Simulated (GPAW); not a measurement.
# Energy-loss spectra of CaF2 (Fluorite) at finite momentum

What would EELS show for CaF2 (Fluorite) at finite q?

Program: GPAW 26.7.0. Level of theory: DFT, PBE, plane-wave PAW (GPAW data sets), scalar-relativistic, RPA, finite momentum transfer. Results are calculated unless marked as measured.

**1. The starting structure**

Symmetry: Fm-3m, No. 225, cubic system. Conventional cell: a = 5.462 Å, b = 5.462 Å, c = 5.462 Å, α = 90.00°, β = 90.00°, γ = 90.00°. Nearest to Ca lie 8 F at 2.37 Å. Nearest to F lie 4 Ca at 2.37 Å. Farther neighbours and most contacts between anions are not listed.

As a file:

```xyz
3
Lattice="0.0000 2.7310 2.7310 2.7310 0.0000 2.7310 2.7310 2.7310 0.0000" Properties=species:S:1:pos:R:3 pbc="T T T"
Ca    0.0000    0.0000    0.0000
F     4.0965    4.0965    4.0965
F     1.3655    1.3655    1.3655
```

**2. Loss at finite momentum**

The inverse dielectric function at finite momentum is what electrons and inelastic X-rays measure.

eels.py reads:

```python
import numpy as np
from gpaw.response.df import DielectricFunction

df = DielectricFunction('full.gpw', frequencies={'type': 'nonlinear', 'domega0': 0.03, 'omega2': 8},
                        ecut=50,
                        eta=0.15,
                        nbands=33,
                        txt='df.txt')
for i, q_c in enumerate([[0.1111111111, 0.0000000000, 0.0000000000], [0.2222222222, 0.0000000000, 0.0000000000], [0.3333333333, 0.0000000000, 0.0000000000], [0.4444444444, 0.0000000000, 0.0000000000]]):
    df.get_eels_spectrum(xc='RPA', q_c=np.array(q_c), filename=f'eels_{i}.csv')
```

Launch:

```console
$ OMP_NUM_THREADS=1 python eels.py
```

Numbers of over 12 decimals in the logs are rounded to 6 here.

Output:

```text
Using integrator: PointIntegrator
NonLinearFrequencyDescriptor(from 0.000 to 72.254 eV, 509 points)
Nonperiodic BCs:  [False False False]
Using integrator: PointIntegrator
NonLinearFrequencyDescriptor(from 0.000 to 72.254 eV, 509 points)
Nonperiodic BCs:  [False False False]

Calculating chi0 body with:
    Ground state adapter containing:
    Number of spins: 1
    Number of kpoints: 729
    Number of irreducible kpoints: 35
    Number of completely occupied states: 12
    Number of partially occupied states: 12

    Linear response parametrization:
    q_c: [0.1111111111, 0.0, 0.0]
    Number of frequency points: 509
    Planewave cutoff: 50.0
    Number of bands: 33
    Number of planewaves: 27
    Broadening (eta): 0.15

Integrating chi0 body.

Symmetries of q_c:
    Direct symmetries (Uq -> q): 6
    Indirect symmetries (TUq -> q): 0
In total 6 allowed symmetries.

165 groups of equivalent kpoints. 77.366255% reduction.

Integral kind: spectral function
```

Run time: 18 s. Hardware: 1 thread of Intel Xeon Platinum 8375C at 2.90GHz (Ice Lake), shared host; peak memory 0.23 GiB.

Numbers from this step:

* centre of weight of the strongest loss peak in the window: 13.22 eV

The loss function −Im 1/ε(q,E) has structure finer than the step of the table below, so its rows give means over 1 eV, whole bins alone (the curve runs from 0 to 31.5 eV). Peaks (eV: height): q = 0.22 Å⁻¹ 13.2: 1.59, 23.6: 0.625, 30.9: 0.658; q = 0.44 Å⁻¹ 13.3: 1.43, 23.7: 0.610, 30.7: 0.735; q = 0.66 Å⁻¹ 13.3: 1.11, 23.7: 0.563, 30.9: 0.712; q = 0.89 Å⁻¹ 13.3: 0.844, 19.8: 0.330, 25.0: 0.518, 30.7: 0.652.

The momentum lies along (-0.58, 0.58, 0.58); shown as far as the bands summed reach, 31 eV; sum at mesh points, not converged in k. Table of loss function −Im 1/ε(q,E) by energy loss; means over each step:

| energy loss (eV) | q = 0.22 Å⁻¹ | q = 0.44 Å⁻¹ | q = 0.66 Å⁻¹ | q = 0.89 Å⁻¹ |
| --- | --- | --- | --- | --- |
| 1 | 4.6e-4 | 4.3e-4 | 4.0e-4 | 3.6e-4 |
| 2 | 9.5e-4 | 8.9e-4 | 8.3e-4 | 7.5e-4 |
| 3 | 0.00150 | 0.00142 | 0.00132 | 0.00119 |
| 4 | 0.00219 | 0.00206 | 0.00191 | 0.00173 |
| 5 | 0.00311 | 0.00292 | 0.00270 | 0.00245 |
| 6 | 0.00452 | 0.00422 | 0.00389 | 0.00354 |
| 7 | 0.00792 | 0.00690 | 0.00617 | 0.00558 |
| 8 | 0.0331 | 0.0259 | 0.0198 | 0.0155 |
| 9 | 0.0552 | 0.0608 | 0.0703 | 0.0802 |
| 10 | 0.131 | 0.136 | 0.137 | 0.131 |
| 11 | 0.276 | 0.256 | 0.242 | 0.233 |
| 12 | 0.473 | 0.469 | 0.439 | 0.391 |
| 13 | 1.16 | 1.01 | 0.823 | 0.640 |
| 14 | 0.596 | 0.548 | 0.497 | 0.421 |
| 15 | 0.306 | 0.274 | 0.261 | 0.237 |
| 16 | 0.329 | 0.285 | 0.233 | 0.185 |
| 17 | 0.323 | 0.314 | 0.307 | 0.283 |
| 18 | 0.328 | 0.316 | 0.308 | 0.294 |
| 19 | 0.282 | 0.286 | 0.285 | 0.282 |
| 20 | 0.257 | 0.276 | 0.297 | 0.308 |
| 21 | 0.237 | 0.247 | 0.246 | 0.243 |
| 22 | 0.228 | 0.237 | 0.232 | 0.216 |
| 23 | 0.510 | 0.479 | 0.407 | 0.340 |
| 24 | 0.529 | 0.549 | 0.523 | 0.489 |
| 25 | 0.393 | 0.441 | 0.473 | 0.494 |
| 26 | 0.386 | 0.418 | 0.409 | 0.398 |
| 27 | 0.371 | 0.414 | 0.413 | 0.406 |
| 28 | 0.398 | 0.438 | 0.430 | 0.409 |
| 29 | 0.406 | 0.459 | 0.436 | 0.394 |
| 30 | 0.582 | 0.588 | 0.535 | 0.492 |

**3. Results**

```yaml
centre_of_weight_of_the_strongest_loss_peak_in_the_window: 13.2 eV
```

In words: At q = 0.22 Å⁻¹ the loss function has distinct maxima near 13.2 eV, 17.7 eV, 23.6 eV and 30.8 eV. Heights and fine structure depend on the k-mesh and the broadening typed. The window ends at 31 eV, and stronger loss can lie above it. Excitons are missing, and the PBE gap sets the onset of loss too low as a rule.

[Machine, clock and banner lines and Python warnings are left out of the logs.]

[Logs are printed without paths, hosts, clocks, repeated set-up lines and the standing remarks that a program may print on its own settings, such as how far it seeks lower states.]

[Hosts, paths, dates, database ids (printed as entryN), source tags and the programs' standing remarks are cut or masked in the printed files.]
